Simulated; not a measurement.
## P_Mg (0) in a 72-atom cell of MgF2 (P4_2/mnm)

One charge state (0) of a substitutional impurity in MgF2 (P4_2/mnm), run in a cell of 72 host atoms with 1 Mg taken out and 1 P put in.

Program: an electronic-structure code. Level of theory: plane-wave PAW DFT, PBEsol; relaxation and single points of a defect supercell. Results are calculated unless marked as measured.

### 1. Starting point

The cell holds 72 atoms: 23 Mg, 48 F and 1 P. Its edges and angles: a = 9.279 Å, b = 9.279 Å, c = 9.191 Å, α = 90.0°, β = 90.0°, γ = 90.0°. It derives from MgF2 (space group P4_2/mnm). Nearest the centre at fractional (0.500, 0.500, 0.667): P68 at 0.00 Å, F15 at 1.99 Å, F71 at 1.99 Å, F28 at 2.00 Å, F54 at 2.00 Å, F34 at 2.00 Å, F48 at 2.00 Å, Mg62 at 3.06 Å.

Known beforehand: the electronic dielectric constant, (2.03, 2.03, 2.06), and the static one, (5.73, 5.73, 4.84), from a response run on this crystal (DFPT, PBEsol) at that run's own cell.

The cell's shortest repeat is 9.2 Å.

Spin is on, and the cell's moment is fixed at 1 μB.

### 2. Relaxation, PBEsol

Each atom starts 0.05 Å or so off its site in a random direction: a symmetric start keeps its symmetry, and would miss off-centre moves and Jahn–Teller distortions. Forces are taken at one point at (¼, ¼, ¼). The electron count is odd, so at least one spin is unpaired; this run locks the moment at 1 μB.

Input file q0_M1.relax/input.yaml:

```yaml
crystal:
  lattice:
    - [9.27873723, 0.0, 0.0]
    - [0.0, 9.27873723, 0.0]
    - [0.0, 0.0, 9.19092355]
  atoms:
    - { symbol: Mg, position: [0.25, 0.25, 0.16666667] }
    - { symbol: Mg, position: [0.0, 0.0, 0.0] }
    - { symbol: F, position: [0.34826869, 0.34826869, 0.0] }
    - { symbol: F, position: [0.40173131, 0.09826869, 0.16666667] }
    - { symbol: F, position: [0.15173131, 0.15173131, 0.0] }
    - { symbol: F, position: [0.09826869, 0.40173131, 0.16666667] }
    - { symbol: Mg, position: [0.25, 0.25, 0.5] }
    - { symbol: Mg, position: [0.0, 0.0, 0.33333333] }
    - { symbol: F, position: [0.34826869, 0.34826869, 0.33333333] }
    - { symbol: F, position: [0.40173131, 0.09826869, 0.5] }
    - { symbol: F, position: [0.15173131, 0.15173131, 0.33333333] }
    - { symbol: F, position: [0.09826869, 0.40173131, 0.5] }
    - { symbol: Mg, position: [0.25, 0.25, 0.83333333] }
    - { symbol: Mg, position: [0.0, 0.0, 0.66666667] }
    - { symbol: F, position: [0.34826869, 0.34826869, 0.66666667] }
    - { symbol: F, position: [0.40173131, 0.09826869, 0.83333333] }
    - { symbol: F, position: [0.15173131, 0.15173131, 0.66666667] }
    - { symbol: F, position: [0.09826869, 0.40173131, 0.83333333] }
    - { symbol: Mg, position: [0.25, 0.75, 0.16666667] }
    - { symbol: Mg, position: [0.0, 0.5, 0.0] }
    - { symbol: F, position: [0.34826869, 0.84826869, 0.0] }
    - { symbol: F, position: [0.40173131, 0.59826869, 0.16666667] }
    - { symbol: F, position: [0.15173131, 0.65173131, 0.0] }
    - { symbol: F, position: [0.09826869, 0.90173131, 0.16666667] }
    - { symbol: Mg, position: [0.25, 0.75, 0.5] }
    - { symbol: Mg, position: [0.0, 0.5, 0.33333333] }
    - { symbol: F, position: [0.34826869, 0.84826869, 0.33333333] }
    - { symbol: F, position: [0.40173131, 0.59826869, 0.5] }
    - { symbol: F, position: [0.15173131, 0.65173131, 0.33333333] }
    - { symbol: F, position: [0.09826869, 0.90173131, 0.5] }
    - { symbol: Mg, position: [0.25, 0.75, 0.83333333] }
    - { symbol: Mg, position: [0.0, 0.5, 0.66666667] }
    - { symbol: F, position: [0.34826869, 0.84826869, 0.66666667] }
    - { symbol: F, position: [0.40173131, 0.59826869, 0.83333333] }
    - { symbol: F, position: [0.15173131, 0.65173131, 0.66666667] }
    - { symbol: F, position: [0.09826869, 0.90173131, 0.83333333] }
    - { symbol: Mg, position: [0.75, 0.25, 0.16666667] }
    - { symbol: Mg, position: [0.5, 0.0, 0.0] }
    - { symbol: F, position: [0.84826869, 0.34826869, 0.0] }
    - { symbol: F, position: [0.90173131, 0.09826869, 0.16666667] }
    - { symbol: F, position: [0.65173131, 0.15173131, 0.0] }
    - { symbol: F, position: [0.59826869, 0.40173131, 0.16666667] }
    - { symbol: Mg, position: [0.75, 0.25, 0.5] }
    - { symbol: Mg, position: [0.5, 0.0, 0.33333333] }
    - { symbol: F, position: [0.84826869, 0.34826869, 0.33333333] }
    - { symbol: F, position: [0.90173131, 0.09826869, 0.5] }
    - { symbol: F, position: [0.65173131, 0.15173131, 0.33333333] }
    - { symbol: F, position: [0.59826869, 0.40173131, 0.5] }
    - { symbol: Mg, position: [0.75, 0.25, 0.83333333] }
    - { symbol: Mg, position: [0.5, 0.0, 0.66666667] }
    - { symbol: F, position: [0.84826869, 0.34826869, 0.66666667] }
    - { symbol: F, position: [0.90173131, 0.09826869, 0.83333333] }
    - { symbol: F, position: [0.65173131, 0.15173131, 0.66666667] }
    - { symbol: F, position: [0.59826869, 0.40173131, 0.83333333] }
    - { symbol: Mg, position: [0.75, 0.75, 0.16666667] }
    - { symbol: Mg, position: [0.5, 0.5, 0.0] }
    - { symbol: F, position: [0.84826869, 0.84826869, 0.0] }
    - { symbol: F, position: [0.90173131, 0.59826869, 0.16666667] }
    - { symbol: F, position: [0.65173131, 0.65173131, 0.0] }
    - { symbol: F, position: [0.59826869, 0.90173131, 0.16666667] }
    - { symbol: Mg, position: [0.75, 0.75, 0.5] }
    - { symbol: Mg, position: [0.5, 0.5, 0.33333333] }
    - { symbol: F, position: [0.84826869, 0.84826869, 0.33333333] }
    - { symbol: F, position: [0.90173131, 0.59826869, 0.5] }
    - { symbol: F, position: [0.65173131, 0.65173131, 0.33333333] }
    - { symbol: F, position: [0.59826869, 0.90173131, 0.5] }
    - { symbol: Mg, position: [0.75, 0.75, 0.83333333] }
    - { symbol: P, position: [0.5, 0.5, 0.66666667] }
    - { symbol: F, position: [0.84826869, 0.84826869, 0.66666667] }
    - { symbol: F, position: [0.90173131, 0.59826869, 0.83333333] }
    - { symbol: F, position: [0.65173131, 0.65173131, 0.66666667] }
    - { symbol: F, position: [0.59826869, 0.90173131, 0.83333333] }
  host:
    repeats: [2, 2, 3]
    atoms:
      - { symbol: Mg, position: [0.5, 0.5, 0.5] }
      - { symbol: Mg, position: [0.0, 0.0, 0.0] }
      - { symbol: F, position: [0.69653738, 0.69653738, 0.0] }
      - { symbol: F, position: [0.80346262, 0.19653738, 0.5] }
      - { symbol: F, position: [0.30346262, 0.30346262, 0.0] }
      - { symbol: F, position: [0.19653738, 0.80346262, 0.5] }
basis:
  ecutwfc: 420
  xc_grid: 2
hamiltonian:
  xc: pbesol
  pseudopotentials: { kind: paw, paw: { folder: soft_1 }, xc_functional: pbe }
kpoints:
  mp_grid: { grid: [1, 1, 1], shift: [0.25, 0.25, 0.25] }
magnetization:
  spin_polarized: true
  initial_magnetization: 1
  spin_locking: { lock_magnetization: hard }
scf:
  occupations: { method: fixed }
  max_iter: 60
output:
  forces: true
  charged_corrections:
    epsilon: [2.03, 2.03, 2.06]
    static_epsilon: [5.73, 5.73, 4.84]
    defect_position: [0.5, 0.5, 0.666667]
relax:
  f_tol: 0.02
  max_steps: 80
  random_displacement: { amplitude: 0.05, seed: 5016 }
checkpoint:
  write: "../q0_M1.relax.run"
  compress: false
  write_wavefunctions: true
  write_every: 100000
```

The run is started by

```
dft run input.yaml --threads 4 --pin off --max-ram 15073MiB --backend cpu --events-out ev --progress --plain --runs-dir out
```

Numbers of over 12 decimals in the logs are rounded to 6 here.

The program printed:

```text
[... repeated set-up lines and file paths are left out, and long positions are rounded to six places ...]
Engine: dft, aarch64-unknown-linux-gnu
Pseudopotentials: kind: paw
Pseudopotential: Mg, paw, valence charge 10, recommended cutoff 420 eV (normal), soft_1/Mg.paw
Pseudopotential: F, paw, valence charge 7, recommended cutoff 420 eV (normal), soft_1/F.paw
Pseudopotential: P, paw, valence charge 5, recommended cutoff 420 eV (normal), soft_1/P.paw
Functional definition: PBEsol
  exchange = pbesol_x
  correlation = pbesol_c
Crystal: 72 atoms, lattice volume = 791.292 Å³
Basis set: ecut = 420 eV, 15483 PW (Γ), exchange–correlation on 128×128×128 points (8 copies of the dense FFT grid, shifted against one another)
Bands: 358, of which v1, the nominal top of the filled ones, is band 286 counted from 1 (285 counted from 0)
Symmetry: 1 space group operations
k-points: 1
Non-local potential: Mg, projectors of the file, l = 0: 3, l = 1: 2, l = 2: 1
Non-local potential: F, projectors of the file, l = 0: 2, l = 1: 2, l = 2: 1
Non-local potential: P, projectors of the file, l = 0: 2, l = 1: 2, l = 2: 1
PAW form: soft (Blöchl's): semilocal exchange-correlation on the pseudo side does not see the compensation charge
PAW frozen core: Mg, regenerated for the run's functional, and the local potential with it (the file was generated under x = pbe(κ = 0.804, μ = 0.219515), c = pbe(β = 0.066725))
PAW frozen core: F, regenerated for the run's functional, and the local potential with it (the file was generated under x = pbe(κ = 0.804, μ = 0.219515), c = pbe(β = 0.066725))
PAW frozen core: P, regenerated for the run's functional, and the local potential with it (the file was generated under x = pbe(κ = 0.804, μ = 0.219515), c = pbe(β = 0.066725))
PAW one-centre angular grid: Mg, 110 points (default); XC on 64 Gauss nodes
PAW one-centre angular grid: F, 110 points (default); XC on 64 Gauss nodes
PAW one-centre angular grid: P, 110 points (default); XC on 64 Gauss nodes
Initial density: superposition of atomic densities (chi_scale 0.1, normalization cell, long waves kept (reshape's long-wave potential 0.30 eV rms))
Starting moments: Σ|m| = 1 μB on 72 of 72 sites
Initial wavefunctions: pseudopotential atomic-orbital guess
Functional: x = pbesol(κ = 0.804, μ = 0.123457), c = pbesol(β = 0.046)
SCF iter   1: F=—  HF=-83275.795814 eV  |F-HF|=—  |Δ(HF+E_count)|=         —  Δρ=5.82e-2 (↑5.68e-2 ↓5.82e-2)  dr2=8.00e1  dr2_m=1.37e-2  M=1.000 μB ∫|m|=1.001 μB  β_m=0.30  ethr=3.10e-3  ⟨swp⟩=4.0  Hψ=2276  notcnv=0  defer=140
preconditioner: auto → Resta (q_TF=auto, 2.584 Å⁻¹)  ε∞=3.7  [insulator: Δε(μ)=1.006 eV  Ē_g=13.745 eV  n_scr=250 (ndim 8)  ℏωp=22.5 eV  f_vac=0.004  ε∞_Penn≈3.7]
spin=Collinear: Resta preconditioning applied to the charge; magnetization (m = ρ↑ − ρ↓) channel mixes plain (no charge-response kernel on spin).
SCF iter   2: F=—  HF=-83258.135983 eV  |F-HF|=—  |Δ(HF+E_count)|=    1.77e1  Δρ=3.49e-2 (↑3.37e-2 ↓3.49e-2)  dr2=3.43e1  dr2_m=6.58e-3  M=1.000 μB ∫|m|=1.003 μB  β_m=0.52  ethr=3.10e-3  ⟨swp⟩=2.0  Hψ=1302  notcnv=0  defer=134
SCF iter   3: F=—  HF=-83248.946017 eV  |F-HF|=—  |Δ(HF+E_count)|=    9.19e0  Δρ=1.38e-2 (↑1.38e-2 ↓9.81e-3)  dr2=4.54e0  dr2_m=2.22e-1  M=1.000 μB ∫|m|=1.064 μB  β_m=0.61  ethr=3.10e-3  ⟨swp⟩=3.0  Hψ=1304  notcnv=0  defer=140
SCF iter   4: F=—  HF=-83248.155973 eV  |F-HF|=—  |Δ(HF+E_count)|=   7.90e-1  Δρ=5.25e-3 (↑5.25e-3 ↓4.03e-3)  dr2=8.37e-1  dr2_m=2.68e-2  M=1.000 μB ∫|m|=1.053 μB  β_m=0.79  ethr=7.94e-4  ⟨swp⟩=3.0  Hψ=1066  notcnv=0  defer=141
SCF iter   5: F=—  HF=-83248.018807 eV  |F-HF|=—  |Δ(HF+E_count)|=   1.37e-1  Δρ=1.79e-3 (↑1.79e-3 ↓1.74e-3)  dr2=6.69e-2  dr2_m=1.26e-3  M=1.000 μB ∫|m|=1.056 μB  β_m=0.79  ethr=1.47e-4  ⟨swp⟩=3.0  Hψ=1074  notcnv=0  defer=140
SCF iter   6: F=—  HF=-83248.022351 eV  |F-HF|=—  |Δ(HF+E_count)|=   3.54e-3  Δρ=1.09e-3 (↑1.09e-3 ↓9.42e-4)  dr2=2.10e-2  dr2_m=4.09e-4  M=1.000 μB ∫|m|=1.055 μB  β_m=0.78  ethr=1.17e-5  ⟨swp⟩=3.5  Hψ=1070  notcnv=0  defer=141
SCF iter   7: F=—  HF=-83248.023762 eV  |F-HF|=—  |Δ(HF+E_count)|=   1.41e-3  Δρ=4.04e-4 (↑4.04e-4 ↓3.92e-4)  dr2=3.67e-3  dr2_m=2.34e-5  M=1.000 μB ∫|m|=1.054 μB  β_m=0.84  ethr=3.68e-6  ⟨swp⟩=2.0  Hψ=972  notcnv=0  defer=141
SCF iter   8: F=—  HF=-83248.026203 eV  |F-HF|=—  |Δ(HF+E_count)|=   2.44e-3  Δρ=1.76e-4 (↑1.76e-4 ↓1.50e-4)  dr2=5.53e-4  dr2_m=6.46e-6  M=1.000 μB ∫|m|=1.054 μB  β_m=0.69  ethr=6.43e-7  ⟨swp⟩=2.5  Hψ=1042  notcnv=0  defer=141
SCF iter   9: F=—  HF=-83248.026207 eV  |F-HF|=—  |Δ(HF+E_count)|=   3.81e-6  Δρ=3.86e-5 (↑3.86e-5 ↓2.59e-5)  dr2=2.46e-5  dr2_m=2.42e-6  M=1.000 μB ∫|m|=1.054 μB  β_m=0.85  ethr=9.68e-8  ⟨swp⟩=3.0  Hψ=970  notcnv=0  defer=141
SCF iter  10: F=-83248.026227 eV  HF=-83248.026228 eV  |F-HF|=1.09e-6  |Δ(HF+E_count)|=   2.12e-5  Δρ=1.22e-5 (↑1.22e-5 ↓1.04e-5)  dr2=3.06e-6  dr2_m=5.24e-8  M=1.000 μB ∫|m|=1.054 μB  ethr=1.75e-9  ⟨swp⟩=4.5  Hψ=2112  notcnv=0
SCF 1 converged in 10 iterations: F = -83248.026227 eV  dr2 = 3.06e-6
  greatest PAW one-centre occupation: 1.000 electrons in one spin orbital (limit 2), on the Mg atom at site 6 (counted from 0), in its partial waves of l = 0
relax step   1: F+E_penalty+E_count = -83248.02622662 eV  Δ(F+E_penalty+E_count) = +0.000e0 eV  max|allowed force component| = 2.464e0 eV/Å  Δτ_max = 0.0000 Å  (10 SCF iters, dr2 threshold 1.00e-5 eV, accepted)
[... the SCF cycles and remarks between the steps are left out from here to the last step ...]
relax step   2: F+E_penalty+E_count = -83249.33057193 eV  Δ(F+E_penalty+E_count) = -1.304e0 eV  max|allowed force component| = 1.406e0 eV/Å  Δτ_max = 0.1201 Å  (6 SCF iters, dr2 threshold 1.00e-4 eV, accepted)
relax step   3: F+E_penalty+E_count = -83250.04683477 eV  Δ(F+E_penalty+E_count) = -7.163e-1 eV  max|allowed force component| = 4.320e-1 eV/Å  Δτ_max = 0.2000 Å  (6 SCF iters, dr2 threshold 1.00e-4 eV, accepted)
relax step   4: F+E_penalty+E_count = -83250.23076169 eV  Δ(F+E_penalty+E_count) = -1.839e-1 eV  max|allowed force component| = 4.038e-1 eV/Å  Δτ_max = 0.2000 Å  (7 SCF iters, dr2 threshold 1.76e-5 eV, accepted)
relax step   5: F+E_penalty+E_count = -83250.28443573 eV  Δ(F+E_penalty+E_count) = -5.367e-2 eV  max|allowed force component| = 1.785e-1 eV/Å  Δτ_max = 0.0451 Å  (5 SCF iters, dr2 threshold 1.54e-5 eV, accepted)
relax step   6: F+E_penalty+E_count = -83250.29230922 eV  Δ(F+E_penalty+E_count) = -7.873e-3 eV  max|allowed force component| = 1.343e-1 eV/Å  Δτ_max = 0.0510 Å  (7 SCF iters, dr2 threshold 6.22e-6 eV, accepted)
relax step   7: F+E_penalty+E_count = -83250.30179621 eV  Δ(F+E_penalty+E_count) = -9.487e-3 eV  max|allowed force component| = 2.837e-2 eV/Å  Δτ_max = 0.0237 Å  (6 SCF iters, dr2 threshold 3.52e-6 eV, accepted)
relax step   8: F+E_penalty+E_count = -83250.30220157 eV  Δ(F+E_penalty+E_count) = -4.054e-4 eV  max|allowed force component| = 2.127e-2 eV/Å  Δτ_max = 0.0082 Å  (6 SCF iters, accepted)
SCF iter   1: F=—  HF=-83250.301137 eV  |F-HF|=—  |Δ(HF+E_count)|=         —  Δρ=3.79e-4 (↑3.76e-4 ↓3.79e-4)  dr2=3.01e-3  dr2_m=4.62e-5  M=1.000 μB ∫|m|=1.059 μB  β_m=0.30  ethr=4.32e-6  ⟨swp⟩=5.5  Hψ=1372  notcnv=0  defer=141
SCF iter   2: F=—  HF=-83250.300669 eV  |F-HF|=—  |Δ(HF+E_count)|=   4.68e-4  Δρ=2.39e-4 (↑2.39e-4 ↓2.35e-4)  dr2=9.57e-4  dr2_m=2.66e-5  M=1.000 μB ∫|m|=1.059 μB  β_m=0.47  ethr=5.27e-7  ⟨swp⟩=2.0  Hψ=1103  notcnv=0  defer=141
SCF iter   3: F=—  HF=-83250.300501 eV  |F-HF|=—  |Δ(HF+E_count)|=   1.67e-4  Δρ=7.99e-5 (↑7.99e-5 ↓7.50e-5)  dr2=1.02e-4  dr2_m=5.15e-6  M=1.000 μB ∫|m|=1.058 μB  β_m=0.54  ethr=1.68e-7  ⟨swp⟩=2.0  Hψ=970  notcnv=0  defer=137
SCF iter   4: F=—  HF=-83250.300512 eV  |F-HF|=—  |Δ(HF+E_count)|=   1.03e-5  Δρ=2.45e-5 (↑2.45e-5 ↓1.69e-5)  dr2=7.82e-6  dr2_m=5.39e-7  M=1.000 μB ∫|m|=1.058 μB  β_m=0.73  ethr=1.78e-8  ⟨swp⟩=2.5  Hψ=1107  notcnv=0  defer=137
SCF iter   5: F=—  HF=-83250.302331 eV  |F-HF|=—  |Δ(HF+E_count)|=   1.82e-3  Δρ=7.94e-6 (↑7.94e-6 ↓7.79e-6)  dr2=1.11e-6  dr2_m=1.65e-8  M=1.000 μB ∫|m|=1.058 μB  β_m=0.65  ethr=1.37e-9  ⟨swp⟩=2.5  Hψ=1107  notcnv=0  defer=137
iter 6 did not close the SCF: its close was put off for a magnetic moment that had not settled (scf_convergence_deferred on its scf_iter line)
SCF iter   6: F=-83250.302331 eV  HF=-83250.302331 eV  |F-HF|=3.12e-8  |Δ(HF+E_count)|=   1.56e-7  Δρ=2.27e-6 (↑2.18e-6 ↓2.27e-6)  dr2=8.09e-8  dr2_m=4.61e-9  M=1.000 μB ∫|m|=1.058 μB  β_m=0.75  ethr=1.75e-11  ⟨swp⟩=3.5  Hψ=2503  notcnv=0
SCF iter   7: F=-83250.302331 eV  HF=-83250.302331 eV  |F-HF|=2.69e-9  |Δ(HF+E_count)|=   5.06e-8  Δρ=5.59e-7 (↑5.31e-7 ↓5.59e-7)  dr2=5.66e-9  dr2_m=1.80e-10  M=1.000 μB ∫|m|=1.058 μB  ethr=1.42e-11  ⟨swp⟩=2.0  Hψ=2345  notcnv=0
SCF 9 converged in 7 iterations: F = -83250.302331 eV  dr2 = 5.66e-9
relax step   9: F+E_penalty+E_count = -83250.30233135 eV  Δ(F+E_penalty+E_count) = -1.298e-4 eV  max|allowed force component| = 1.782e-2 eV/Å  Δτ_max = 0.0151 Å  (7 SCF iters, accepted)
NSCF: frozen V_eff on 1 k-points
the band table was solved once a step of the walk had ended and its energy, with any forces and stress, was formed, with the checks that follow a solve (2970 applications of the Hamiltonian). They found nothing against the state; [...]
SCF converged after 7 iterations
Stability checked in part: among states of this total moment the steps that led to this state did not find it unstable. No probe was made; neither looks for a lower state of another moment (fixed_total_moment; see scf.lower_state_search)
Magnetization: 1.0000 μB (286.0000 up, 285.0000 down)
Absolute magnetization: 1.0642 μB (∫|ρ↑−ρ↓|, with the PAW one-centre terms)
Spin contamination: 0.0028 ħ² per cell (⟨S²⟩ above its minimum at these occupations)
Per-site moments (μB) at R_I (Å): [(-5.263971610762385e-7, 0.820066), (7.48754084898644e-7, 0.813322), (9.167460195262943e-5, 0.821075), [... 69 left out ...]
Free energy (F): -83250.302331 eV
Harris-Foulkes:  -83250.302331 eV  (|F-HF|=2.69e-9)
Internal energy: -83250.302331 eV  (E = F + TS)
E sigma→0 (E₀):  -83250.302331 eV
Fermi energy:    6.652192 (↑ 6.652192, ↓ 3.780485) eV
--- Per-component energies (eV) ---
  E_band       = -9530.658816
  E_kinetic    = 11243.018486
  E_local      = -65330.206726  (includes V_loc(G=0)·N_el)
  E_nonlocal   = 8727.451484
  E_hartree    = 22945.452881
  E_xc         = -4351.204231
  E_vxc        = -5588.089515  (∫ρ·V_xc dr)
  E_paw        = -16726.096958  (= ΣΔE_a)
  E_vpaw       = -4473.770574  (= ΣTr[D̂ρ^β])
  E_aug_tail   = 0.030187  (compensation charges beyond the density's cutoff)
  E_ewald      = -39762.184632
  E_core_change = 3.437177  (= ΣΔE_core)
  E_smearing   = -0.000000  (= −TS)
  E_closure    = 0.000000  (closes the sum)
  Σ components = -83250.302331   (vs F -83250.302331, Δ=0.00e0)
--- Forces (eV/Å), atoms counted from 1 ---
  atom   1  Mg    -0.00146811    -0.00143365    -0.00046653
  atom   2  Mg     0.00539381    -0.00360812     0.00274437
  [... 12 atoms left out ...]
  atom  15  F      0.00615752    -0.00047924     0.01258539
  [... 12 atoms left out ...]
  atom  28  F      0.01460211     0.00608680     0.00759482
  [... 5 atoms left out ...]
  atom  34  F     -0.01193608     0.00685905    -0.00109693
  atom  35  F      0.00407497    -0.00248390     0.00088954
  [... 12 atoms left out ...]
  atom  48  F      0.01183533    -0.00447979    -0.00460706
  [... 5 atoms left out ...]
  atom  54  F     -0.01781548    -0.00138986    -0.01453273
  [... 1 atom left out ...]
  atom  56  Mg     0.00350241    -0.00192263     0.00658599
  [... 5 atoms left out ...]
  atom  62  Mg    -0.00815100     0.00183273    -0.00042002
  [... 5 atoms left out ...]
  atom  68  P      0.01316831     0.00350069    -0.00531087
  [... 2 atoms left out ...]
  atom  71  F     -0.01564108    -0.00888328    -0.01080963
  [... 1 atom left out ...]
  max |Σ_I F_I| component: 5.56e-5 eV/Å
--- Band table (eV) ---
  k-point 0 ↑: bands = ["-68.3398", "-68.3368", "-68.3269", "-68.3198", [... 350 left out ...] "17.7726", "17.8174", "17.8627", "17.9093"]
  k-point 0 ↓: bands = ["-68.3398", "-68.3368", "-68.3270", "-68.3198", [... 350 left out ...] "17.7802", "17.8255", "17.8706", "17.9265"]
--- Relaxed structure (9 steps of the walk, 9 accepted, 0 SCFs on fresh bases) ---
  F+E_penalty+E_count = -83250.30233135 eV   max|allowed force component| = 1.782e-2 eV/Å
  atoms:
    - { symbol: Mg, position: [0.250255, 0.250012, 0.166872] }
    - { symbol: Mg, position: [0.000383, -0.000424, 0.001175] }
    [... 12 atoms left out ...]
    - { symbol: F, position: [0.348516, 0.348540, 0.666625] }
    [... 12 atoms left out ...]
    - { symbol: F, position: [0.404339, 0.593726, 0.495524] }
    [... 5 atoms left out ...]
    - { symbol: F, position: [0.385269, 0.614994, 0.879594] }
    - { symbol: F, position: [0.151924, 0.652439, 0.668612] }
    [... 12 atoms left out ...]
    - { symbol: F, position: [0.614899, 0.384820, 0.455106] }
    [... 5 atoms left out ...]
    - { symbol: F, position: [0.595449, 0.404782, 0.839069] }
    [... 1 atom left out ...]
    - { symbol: Mg, position: [0.497245, 0.502929, 0.006678] }
    [... 5 atoms left out ...]
    - { symbol: Mg, position: [0.503504, 0.496568, 0.327203] }
    [... 5 atoms left out ...]
    - { symbol: P, position: [0.499302, 0.499694, 0.666982] }
    [... 2 atoms left out ...]
    - { symbol: F, position: [0.652123, 0.652433, 0.667072] }
    [... 1 atom left out ...]
```

Wall time 3.9 min (4 threads of Arm Neoverse V1, shared host); peak memory 3.1 GiB; 15 min of CPU time.

The steps of the relaxation:

```tsv
step	energy less that of the first step (eV)	largest force component (eV/Å)
1	0.0000	2.4638
2	-1.3043	1.4057
3	-2.0206	0.4320
4	-2.2045	0.4038
5	-2.2582	0.1785
6	-2.2661	0.1343
7	-2.2756	0.0284
8	-2.2760	0.0213
9	-2.2761	0.0178
```

The atoms that moved most (Å, from the sites as typed, ahead of the random displacement, the mean shift of all atoms taken out):

```tsv
atom	dx	dy	dz	length
F34	-0.155	0.156	0.422	0.476
F48	0.152	-0.156	-0.415	0.469
F23	-0.129	0.095	0.047	0.167
F21	-0.092	0.129	0.048	0.166
F45	0.128	-0.093	-0.048	0.165
F47	0.092	-0.127	-0.048	0.164
Mg43	0.054	-0.054	-0.045	0.089
Mg31	-0.053	0.055	0.044	0.088
```

The largest force component ends at 0.0178 eV/Å, within the tolerance of 0.02 eV/Å. The energy fell by 2.28 eV, counted from the randomly displaced start.

Neighbours of P68 at the end:

```tsv
atom	distance (Å)
F15	1.981
F71	2.005
F28	2.005
F54	2.018
F48	2.466
F34	2.466
Mg56	3.122
Mg62	3.123
```

[end of part 1 of 2]

[Logs are printed without paths, hosts, clocks, repeated set-up lines and the standing remarks that a program may print on its own settings, such as how far it seeks lower states.]

[Hosts, paths, dates, database ids (printed as entryN), source tags and the programs' standing remarks are cut or masked in the printed files.]

[A defect's name tells the site on which it was built; relaxed atoms can leave that site.]

[For some hosts the program warned that the k-mesh of the response run may be too coarse for force constants and the static dielectric constant; such warnings are not shown here.]
